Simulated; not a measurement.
# Tuning the hybrid under G0W0: SrTiO3 (Tausonite)

Aim: G0W0 for SrTiO3 (Tausonite) as the exact-exchange fraction of the start is raised.

Main program and level: unnamed code; G0W0 on a series of starts, plane waves, PAW.

**The experiments to reproduce.**

- Gap 3.77 eV: direct gap (M0 critical point); spectroscopic ellipsometry, second-derivative fit; 300 K; bulk crystal (commercial single crystal) (“Optical probe of ferroelectric order in bulk and thin film perovskite titanates”, 2013, arxiv:1309.1245).

This is a report of a sequence of runs, with most program output left out.

In doubt: masses and optical values from hybrid runs of this build are listed as unsure, which bears on the screening that GW takes from such a start.

## (1) Starting point

The structure is cubic, space group Pm-3m (No. 221). Conventional cell: a = 3.905 Å, b = 3.905 Å, c = 3.905 Å, α = 90.00°, β = 90.00°, γ = 90.00°. Nearest to Sr lie 12 O at 2.76 Å. Nearest to Ti lie 6 O at 1.95 Å. Nearest to O lie 2 Ti at 1.95 Å and 4 Sr at 2.76 Å. Farther neighbours and most contacts between anions are not listed.

As a file:

```cif
data_structure
_symmetry_space_group_name_H-M 'P 1'
_symmetry_Int_Tables_number 1
_cell_length_a 3.9053
_cell_length_b 3.9053
_cell_length_c 3.9053
_cell_angle_alpha 90.000
_cell_angle_beta 90.000
_cell_angle_gamma 90.000
_cell_volume 59.56
loop_
_atom_site_label
_atom_site_type_symbol
_atom_site_fract_x
_atom_site_fract_y
_atom_site_fract_z
_atom_site_occupancy
Sr1 Sr 0.50000 0.50000 0.50000 1
Ti2 Ti 0.00000 0.00000 0.00000 1
O3 O 0.50000 0.00000 0.00000 1
O4 O 0.00000 0.50000 0.00000 1
O5 O 0.00000 0.00000 0.50000 1
```

The cell and positions come from the Crystallography Open Database and are kept as given unless a step says otherwise.

## (2) Start PBE

G0W0 replaces the xc potential by the self-energy, built once from these orbitals. Only a window of levels is corrected, while the sums run over the empty bands that the input names. This step takes PAW set soft_1 files.

This step: G0W0 on PBE, plane waves, PAW; PAW set soft_1.

Contents of input.yaml:

```yaml
crystal:
  lattice:
    - [3.90528, 0.0, 0.0]
    - [0.0, 3.90528, 0.0]
    - [0.0, 0.0, 3.90528]
  atoms:
    - { symbol: Sr, position: [0.5, 0.5, 0.5] }
    - { symbol: Ti, position: [0.0, 0.0, 0.0] }
    - { symbol: O, position: [0.5, 0.0, 0.0] }
    - { symbol: O, position: [0.0, 0.5, 0.0] }
    - { symbol: O, position: [0.0, 0.0, 0.5] }
kpoints:
  mp_grid: { grid: [4, 4, 4] }
hamiltonian:
  xc: pbe
  pseudopotentials: { kind: paw, paw: { folder: soft_1 } }
scf:
  occupations: { method: fixed }
gw:
  n_empty_bands: 248
  ecut_chi: 150.0
  qp_bands: [v2, c2]
  qp_kpoints: band_edges
  screening: { model: contour_deformation }
```

Started as:

```console
dft run input.yaml --threads 3 --pin off --max-ram 92160MiB --backend cuda --events-out ev --progress --plain --runs-dir out --devices 1 --max-vram 13GiB
```

It took 12 s on 1 × NVIDIA H100 80GB HBM3 (shared by 6 runs) with 3 threads of AMD EPYC 7R13 (Zen 3), shared host; peak memory 1.2 GiB.

Numbers from this step:

```
bands summed                                 : 268
RPA ε∞ on this mesh (eigenvalues)            : 6.542, 6.542, 6.542
plane waves in the screening matrix          : 251
q-points in the mesh                         : 64
G0W0 gap on the mesh                         : 3.404 eV
k of the valence top                         : -0.5, -0.5, -0.5
k of the conduction bottom                   : 0, 0, 0
starting gap on the mesh                     : 1.872 eV
Z at the valence top                         : 0.7164
Z at the conduction bottom                   : 0.7368
least direct G0W0 gap on the computed points : 3.747 eV
```

The gap on the mesh goes from 1.87 eV to 3.40 eV, a correction of +1.53 eV. Between the two edge states, bare exchange in place of the xc potential would open the gap by 12.75 eV, and correlation takes back 11.21 eV.

## (3) Start PBE with 10 % exact exchange

The share of exact exchange in the start is moved, to follow start and result together. These starts are built on PBE, whatever the semilocal base run was.

This step: G0W0 on PBE with a share 0.1 of exact exchange, plane waves, PAW; PAW set soft_1.

input.yaml: that of step 2 with these lines changed.

```diff
@@ -14,3 +14,3 @@
 hamiltonian:
-  xc: pbe
+  xc: { exchange: pbe, correlation: pbe, exx: { coeff: 0.1 } }
   pseudopotentials: { kind: paw, paw: { folder: soft_1 } }
```

Wall time 25 s (1 × NVIDIA H100 80GB HBM3 (shared by 6 runs) with 3 threads); peak memory 1.4 GiB; 29 s of CPU time.

This step gave:

| Item | Value |
| --- | --- |
| bands summed | 268 |
| RPA ε∞ on this mesh (eigenvalues) | 5.318, 5.318, 5.318 |
| plane waves in the screening matrix | 251 |
| q-points in the mesh | 64 |
| G0W0 gap on the mesh | 3.669 eV |
| k of the valence top | -0.5, -0.5, -0.5 |
| k of the conduction bottom | 0, 0, 0 |
| starting gap on the mesh | 2.719 eV |
| Z at the valence top | 0.7437 |
| Z at the conduction bottom | 0.7619 |
| least direct G0W0 gap on the computed points | 4.029 eV |

Against the run with 4×4×4 mesh, 248 empty bands, screening to 150 eV, PAW set soft_1 files on PBE, the gap moves by +0.27 eV, while the start moved by +0.85 eV.

## (4) Start PBE with 15 % exact exchange

This step: G0W0 on PBE with a share 0.15 of exact exchange, plane waves, PAW; PAW set soft_1.

input.yaml: that of step 3 with these lines changed.

```diff
@@ -14,3 +14,3 @@
 hamiltonian:
-  xc: { exchange: pbe, correlation: pbe, exx: { coeff: 0.1 } }
+  xc: { exchange: pbe, correlation: pbe, exx: { coeff: 0.15 } }
   pseudopotentials: { kind: paw, paw: { folder: soft_1 } }
```

The job ended after 24 s (1 × NVIDIA H100 80GB HBM3 (shared by 6 runs) with 3 threads; peak memory 1.4 GiB).

Numbers from this step:

* bands summed: 268
* RPA ε∞ on this mesh (eigenvalues): 4.885, 4.885, 4.885
* plane waves in the screening matrix: 251
* G0W0 gap on the mesh: 3.787 eV
* k of the valence top: -0.5, -0.5, -0.5
* k of the conduction bottom: 0, 0, 0
* starting gap on the mesh: 3.160 eV
* least direct G0W0 gap on the computed points: 4.154 eV

Against the run with 4×4×4 mesh, 248 empty bands, screening to 150 eV, PAW set soft_1 files on PBE with 10 % exact exchange, the gap moves by +0.12 eV, while the start moved by +0.44 eV.

## (5) Start PBE with 35 % exact exchange

This step: G0W0 on PBE with a share 0.35 of exact exchange, plane waves, PAW; PAW set soft_1.

input.yaml: that of step 4 with these lines changed.

```diff
@@ -14,3 +14,3 @@
 hamiltonian:
-  xc: { exchange: pbe, correlation: pbe, exx: { coeff: 0.15 } }
+  xc: { exchange: pbe, correlation: pbe, exx: { coeff: 0.35 } }
   pseudopotentials: { kind: paw, paw: { folder: soft_1 } }
```

The job ended after 27 s (1 × NVIDIA H100 80GB HBM3 (shared by 6 runs) with 3 threads; peak memory 1.4 GiB; 33 s of CPU time).

This step gave:

- bands summed: 268
- RPA ε∞ on this mesh (eigenvalues): 3.748, 3.748, 3.748
- plane waves in the screening matrix: 251
- G0W0 gap on the mesh: 4.201 eV
- k of the valence top: -0.5, -0.5, -0.5
- k of the conduction bottom: 0, 0, 0
- starting gap on the mesh: 5.034 eV
- least direct G0W0 gap on the computed points: 4.600 eV

Against the run with 4×4×4 mesh, 248 empty bands, screening to 150 eV, PAW set soft_1 files on PBE with 15 % exact exchange, the gap moves by +0.41 eV, while the start moved by +1.87 eV.

## (6) Start PBE with 50 % exact exchange

This step: G0W0 on PBE with a share 0.5 of exact exchange, plane waves, PAW; PAW set soft_1.

input.yaml: that of step 5 with these lines changed.

```diff
@@ -14,3 +14,3 @@
 hamiltonian:
-  xc: { exchange: pbe, correlation: pbe, exx: { coeff: 0.35 } }
+  xc: { exchange: pbe, correlation: pbe, exx: { coeff: 0.5 } }
   pseudopotentials: { kind: paw, paw: { folder: soft_1 } }
```

It took 27 s on 1 × NVIDIA H100 80GB HBM3 (shared by 6 runs) with 3 threads; peak memory 1.4 GiB; 36 s of CPU time.

This step gave:

```
bands summed                                 : 268
RPA ε∞ on this mesh (eigenvalues)            : 3.233, 3.233, 3.233
plane waves in the screening matrix          : 251
G0W0 gap on the mesh                         : 4.475 eV
k of the valence top                         : -0.5, -0.5, -0.5
k of the conduction bottom                   : 0, 0, 0
starting gap on the mesh                     : 6.544 eV
least direct G0W0 gap on the computed points : 4.896 eV
```

Against the run with 4×4×4 mesh, 248 empty bands, screening to 150 eV, PAW set soft_1 files on PBE with 35 % exact exchange, the gap moves by +0.27 eV, while the start moved by +1.51 eV.

## (7) Start PBE with 75 % exact exchange

This step: G0W0 on PBE with a share 0.75 of exact exchange, plane waves, PAW; PAW set soft_1.

input.yaml: that of step 6 with these lines changed.

```diff
@@ -14,3 +14,3 @@
 hamiltonian:
-  xc: { exchange: pbe, correlation: pbe, exx: { coeff: 0.5 } }
+  xc: { exchange: pbe, correlation: pbe, exx: { coeff: 0.75 } }
   pseudopotentials: { kind: paw, paw: { folder: soft_1 } }
```

Run time: 25 s. Hardware: 1 × NVIDIA H100 80GB HBM3 (shared by 6 runs) with 3 threads; peak memory 1.4 GiB; 29 s of CPU time.

This step gave:

```
bands summed                                 : 268
RPA ε∞ on this mesh (eigenvalues)            : 2.681, 2.681, 2.681
plane waves in the screening matrix          : 251
G0W0 gap on the mesh                         : 4.894 eV
k of the valence top                         : -0.5, -0.5, -0.5
k of the conduction bottom                   : 0, 0, 0
starting gap on the mesh                     : 9.228 eV
least direct G0W0 gap on the computed points : 5.355 eV
```

Against the run with 4×4×4 mesh, 248 empty bands, screening to 150 eV, PAW set soft_1 files on PBE with 50 % exact exchange, the gap moves by +0.42 eV, while the start moved by +2.68 eV.

## (8) Start Hartree-Fock

This step: G0W0 on Hartree-Fock, plane waves, PAW; PAW set soft_1.

input.yaml: that of step 7 with these lines changed.

```diff
@@ -14,3 +14,3 @@
 hamiltonian:
-  xc: { exchange: pbe, correlation: pbe, exx: { coeff: 0.75 } }
+  xc: hf
   pseudopotentials: { kind: paw, paw: { folder: soft_1 } }
```

It took 27 s on 1 × NVIDIA H100 80GB HBM3 (shared by 6 runs) with 3 threads; peak memory 1.4 GiB.

This step gave:

```yaml
bands_summed: 268
rpa_eps_infinity_on_this_mesh_eigenvalues: 2.305, 2.305, 2.305
plane_waves_in_the_screening_matrix: 251
g0w0_gap_on_the_mesh: 5.121 eV
k_of_the_valence_top: -0.5, -0.5, -0.5
k_of_the_conduction_bottom: 0, 0, 0
starting_gap_on_the_mesh: 12.25 eV
least_direct_g0w0_gap_on_the_computed_points: 5.630 eV
```

Against the run with 4×4×4 mesh, 248 empty bands, screening to 150 eV, PAW set soft_1 files on PBE with 75 % exact exchange, the gap moves by +0.23 eV, while the start moved by +3.02 eV.

## (9) The series

All with 4×4×4 mesh, 248 empty bands, screening to 150 eV, PAW set soft_1 files. The hybrids mix exact exchange into PBE; the row at zero is PBE, and that at one is Hartree-Fock, without correlation. Times are wall times on 1 × NVIDIA H100 80GB HBM3 (shared by 6 runs) with 3 threads of AMD EPYC 7R13 (Zen 3), shared host, good to a factor of about two.

```csv
exact-exchange fraction,starting gap (eV),G0W0 gap (eV),shift (eV),mean RPA ε∞,time
0,1.87,3.40,+1.53,6.54,12 s
0.1,2.72,3.67,+0.95,5.32,25 s
0.15,3.16,3.79,+0.63,4.89,24 s
0.35,5.03,4.20,−0.83,3.75,27 s
0.5,6.54,4.47,−2.07,3.23,27 s
0.75,9.23,4.89,−4.33,2.68,25 s
1,12.25,5.12,−7.13,2.30,27 s
```

How the two edges are built up, in eV (the quasiparticle level is the starting level plus Σx plus Σc less Vxc):

| run | edge | start | Σx | Σc | Vxc | Z | QP |
| --- | --- | --- | --- | --- | --- | --- | --- |
| PBE | valence top | 9.97 | -26.08 | 4.68 | -21.01 | 0.72 | 9.57 |
| PBE | conduction bottom | 11.84 | -12.62 | -6.54 | -20.30 | 0.74 | 12.98 |
| Hartree-Fock | valence top | 5.24 | -26.37 | 3.00 | -26.35 | 0.88 | 8.22 |
| Hartree-Fock | conduction bottom | 17.49 | -10.33 | -4.17 | -10.35 | 0.89 | 13.34 |

For a hybrid start, Vxc holds its share of exact exchange.

## (10) What came out

```
PBE                          : start 1.87 eV, G0W0 3.40 eV
PBE with 10 % exact exchange : start 2.72 eV, G0W0 3.67 eV
PBE with 15 % exact exchange : start 3.16 eV, G0W0 3.79 eV
PBE with 35 % exact exchange : start 5.03 eV, G0W0 4.20 eV
PBE with 50 % exact exchange : start 6.54 eV, G0W0 4.47 eV
PBE with 75 % exact exchange : start 9.23 eV, G0W0 4.89 eV
Hartree-Fock                 : start 12.25 eV, G0W0 5.12 eV
known limits                 : not at the basis limit; no spin-orbit coupling; coarse k mesh
```

From 0 to 1 the starting gap changes by +10.38 eV and the G0W0 gap by +1.72 eV, while the mean ε∞ goes from 6.54 to 2.30. The correction changes sign near 0.24, where start and G0W0 agree at about 3.96 eV; one over ε∞ there is 0.23. Against experiment, by G0W0@PBE: the direct gap of 3.75 eV lies −0.02 eV from the measured 3.77 eV (direct, 300 K, 2013). An exciton line or allowed optical edge lies below the quasiparticle gap by the binding energy; a forbidden edge can push the onset above it. The fundamental gap at the top of the series is 5.12 eV. These are gaps on a coarse mesh. The calculation has static nuclei and no excitons; a measured gap holds zero-point and thermal motion, which mostly lowers it. Bands and cutoff are finite, so the gap is not at the basis limit. The miss can reach some tenths of an eV and take either sign; the mesh is an error of its own. The 4×4×4 mesh is coarse for this cell (its supercell is 16 Å along the shortest edge). The RPA ε∞ on it, from the PBE start, is 6.54; such meshes misread the long-range screening, most where the gap is narrow. The program warns that the mesh is coarse for exact exchange, which bears on the hybrid start's gap. This is the ideal cubic cell; many perovskites, halides above all, are cubic only on average, and local tilts or off-centring can widen the gap. The many-body steps are scalar-relativistic: spin-orbit coupling is not in them.

[Paths, hosts, dates, memory and timing lines, banners, echoed tables and standing remarks are left out of the program output.]

[Logs are printed without paths, hosts, clocks, repeated set-up lines and the standing remarks that a program may print on its own settings, such as how far it seeks lower states.]

[Runs of the session that timed out or met a known fault of the program may be left out.]

[Cells called generated may have been cut or substituted from an entry of the Crystallography Open Database or the Materials Project.]

[Hosts, paths, dates, database ids (printed as entryN), source tags and the programs' standing remarks are cut or masked in the printed files.]
